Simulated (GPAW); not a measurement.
**HgS (Cinnabar): one start, several treatments of the self-energy**

How much does the gap of HgS (Cinnabar) depend on the approximation to the self-energy?

Method: PBE and many-body steps on it, plane waves, in GPAW 26.7.0.

Report form: the programs' logs are mostly left out.

## (1) Starting point

Symmetry: P3_221, No. 154, trigonal system. The conventional cell has a = 4.145 Å, b = 4.145 Å, c = 9.496 Å, α = 90.00°, β = 90.00°, γ = 120.00°. Nearest to Hg lie 2 S at 2.37 Å. Nearest to S lie 2 Hg at 2.37 Å. Farther neighbours and most contacts between anions are not listed.

As a file:

```xyz
6
Lattice="4.1450 0.0000 0.0000 -2.0725 3.5897 0.0000 0.0000 0.0000 9.4960" Properties=species:S:1:pos:R:3 pbc="T T T"
Hg    2.9836    0.0000    6.3307
Hg   -1.4918    2.5838    3.1653
Hg    0.5807    1.0058    0.0000
S     2.0265    0.0000    1.5827
S    -1.0132    1.7550    7.9133
S     1.0593    1.8347    4.7480
```

The cell and positions come from the Crystallography Open Database and are kept as given unless a step says otherwise. Spin-orbit coupling is left out unless a step names it.

## (2) Empty states on the mesh, 3×3×2 mesh, 123 bands

This step: GPAW 26.7.0; DFT, PBE, plane waves, PAW.

The sums over transitions need many empty states on a uniform mesh; this step solves for them.

The input, run.py:

```python
import json
import numpy as np
from gpaw.mpi import world
from gpaw import GPAW

calc = GPAW('gs.gpw').fixed_density(kpts={'size': (3, 3, 2), 'gamma': True},
    nbands=143,
    convergence={'bands': 123},
    txt='nscf.txt')
calc.write('full.gpw', mode='all')
res = {}
kpts = calc.get_ibz_k_points()
res['kpts'] = kpts
res['eigenvalues'] = [calc.get_eigenvalues(kpt=k) for k in range(len(kpts))]
res['n_electrons'] = calc.get_number_of_electrons()

if world.rank == 0:
    with open('result.json', 'w') as f:
        json.dump(res, f, default=lambda x: x.tolist())
```

Started as:

```
> mpirun -n 4 gpaw python run.py
```

Elapsed: 31 s, on 4 MPI ranks of Arm Neoverse V1, shared host; peak memory 0.92 GiB.

Numbers from this step:

```yaml
gap: 1.470 eV
k_of_the_valence_top: 0, 0, 0
k_of_the_conduction_bottom: 0, 0, 0
least_direct_gap: 1.470 eV
k_points_computed: 8
lowest_point_of_the_top_converged_band_above_the_valence_top: 36.53 eV
```

On this mesh the gap is 1.470 eV.

## (3) G0W0, Godby-Needs plasmon pole

Now the one-shot GW correction: screening in the RPA, then the self-energy of the levels asked for.

This step: G0W0 with a vertex from the rALDA kernel on PBE, plane waves, PAW.

The input, run.py:

```python
import json
import numpy as np
from gpaw.mpi import world
from gpaw.response.g0w0 import G0W0

gw = G0W0('full.gpw',
    filename='gw',
    kpts=[0],
    bands=(34, 38),
    ecut=50,
    nbands=113,
    integrate_gamma='WS',
    ppa=True,
    xc='rALDA',
    fxc_mode=None,
    fxc_modes=['GWP', 'GWS', 'GWG'],
    do_GW_too=True)
gw.calculate()
res = {mode: {k: v for k, v in r.items() if k != 'sigma_eskwn'}
       for mode, r in gw.all_results.items()}

if world.rank == 0:
    with open('result.json', 'w') as f:
        json.dump(res, f, default=lambda x: x.tolist())
```

Started as:

```
> mpirun -n 4 gpaw python run.py
```

It took 2.3 min on 4 MPI ranks; peak memory 4.3 GiB; 9.3 min of CPU time.

This step gave:

```
gap with the vertex in the polarisability    : 2.232 eV
gap with the vertex in the self-energy       : 2.392 eV
gap with the vertex in both                  : 2.320 eV
G0W0 gap on the points computed              : 2.307 eV
least direct G0W0 gap on the computed points : 2.307 eV
Z at the valence top                         : 0.7847
Z at the conduction bottom                   : 0.8037
starting gap on the mesh                     : 1.470 eV
k of the valence top                         : 0, 0, 0
k of the conduction bottom                   : 0, 0, 0
```

The gap on the mesh goes from 1.47 eV to 2.31 eV, a correction of +0.84 eV.

## (4) G0W0 with rALDA vertex

Changes to run.py since step 3:

```diff
@@ -9,4 +9,4 @@
     bands=(34, 38),
-    ecut=50,
-    nbands=113,
+    ecut=30,
+    nbands=52,
     integrate_gamma='WS',
@@ -14,5 +14,3 @@
     xc='rALDA',
-    fxc_mode=None,
-    fxc_modes=['GWP', 'GWS', 'GWG'],
-    do_GW_too=True)
+    fxc_mode='GWG')
 gw.calculate()
```

Started as:

```
> mpirun -n 4 gpaw python run.py
```

The job ended after 36 s (4 MPI ranks; peak memory 2.1 GiB; 2.4 min of CPU time).

This step gave:

```
quasiparticle gap on the points computed              : 2.384 eV
least direct quasiparticle gap on the computed points : 2.384 eV
Z at the valence top                                  : 0.7835
Z at the conduction bottom                            : 0.8104
starting gap on the mesh                              : 1.470 eV
k of the valence top                                  : 0, 0, 0
k of the conduction bottom                            : 0, 0, 0
```

Against G0W0 in GPAW (3×3×2 mesh, 113 bands, screening to 50 eV, Godby-Needs plasmon pole), the gap moves by +0.076 eV.

## (5) The runs together

Times are wall times on 4 MPI ranks of Arm Neoverse V1, shared host, good to a factor of about two.

```tsv
run	mesh	bands	screening cutoff (eV)	DFT gap (eV)	gap on the mesh (eV)	direct (eV)	time
G0W0, Godby-Needs plasmon pole	3×3×2	113	50	1.470	2.307	2.307	2.3 min
G0W0 with rALDA vertex	3×3×2	52	30	1.470	2.384	2.384	36 s
```

## (6) Summary of results

```yaml
g0w0_godby_needs_plasmon_pole: 2.307 eV
g0w0_with_ralda_vertex: 2.384 eV
known_limits: not at the basis limit; no spin-orbit coupling; coarse k mesh
```

G0W0 with rALDA vertex: +0.076 eV against G0W0, Godby-Needs plasmon pole, at other bands or cutoff, so not like for like. With the rALDA kernel as a vertex the gap is 2.23 eV (in the polarisability), 2.39 eV (in the self-energy) and 2.32 eV (in both), against 2.31 eV without. Bands and cutoff are finite, so the gap is not at the basis limit. The miss can reach some tenths of an eV and take either sign; the mesh is an error of its own. These stock PAW sets were not made for GW. In the G0W0 runs levels were corrected at 1 k point alone, so a gap called «on the mesh» is the least over those, and an edge elsewhere would be missed. The 3×3×2 mesh is coarse for this cell, which bears on the long-range parts of exchange and screening. Mesh or cutoff lie under what a gap needs, so these runs test behaviour and cost; their gaps are not to be quoted. The many-body steps are scalar-relativistic: spin-orbit coupling is not in them.

[Paths, hosts, dates, memory and timing lines, banners, echoed tables and standing remarks are left out of the program output.]

[Logs are printed without paths, hosts, clocks, repeated set-up lines and the standing remarks that a program may print on its own settings, such as how far it seeks lower states.]

[Runs of the session that timed out or met a known fault of the program may be left out.]

[Hosts, paths, dates, database ids (printed as entryN), source tags and the programs' standing remarks are cut or masked in the printed files.]
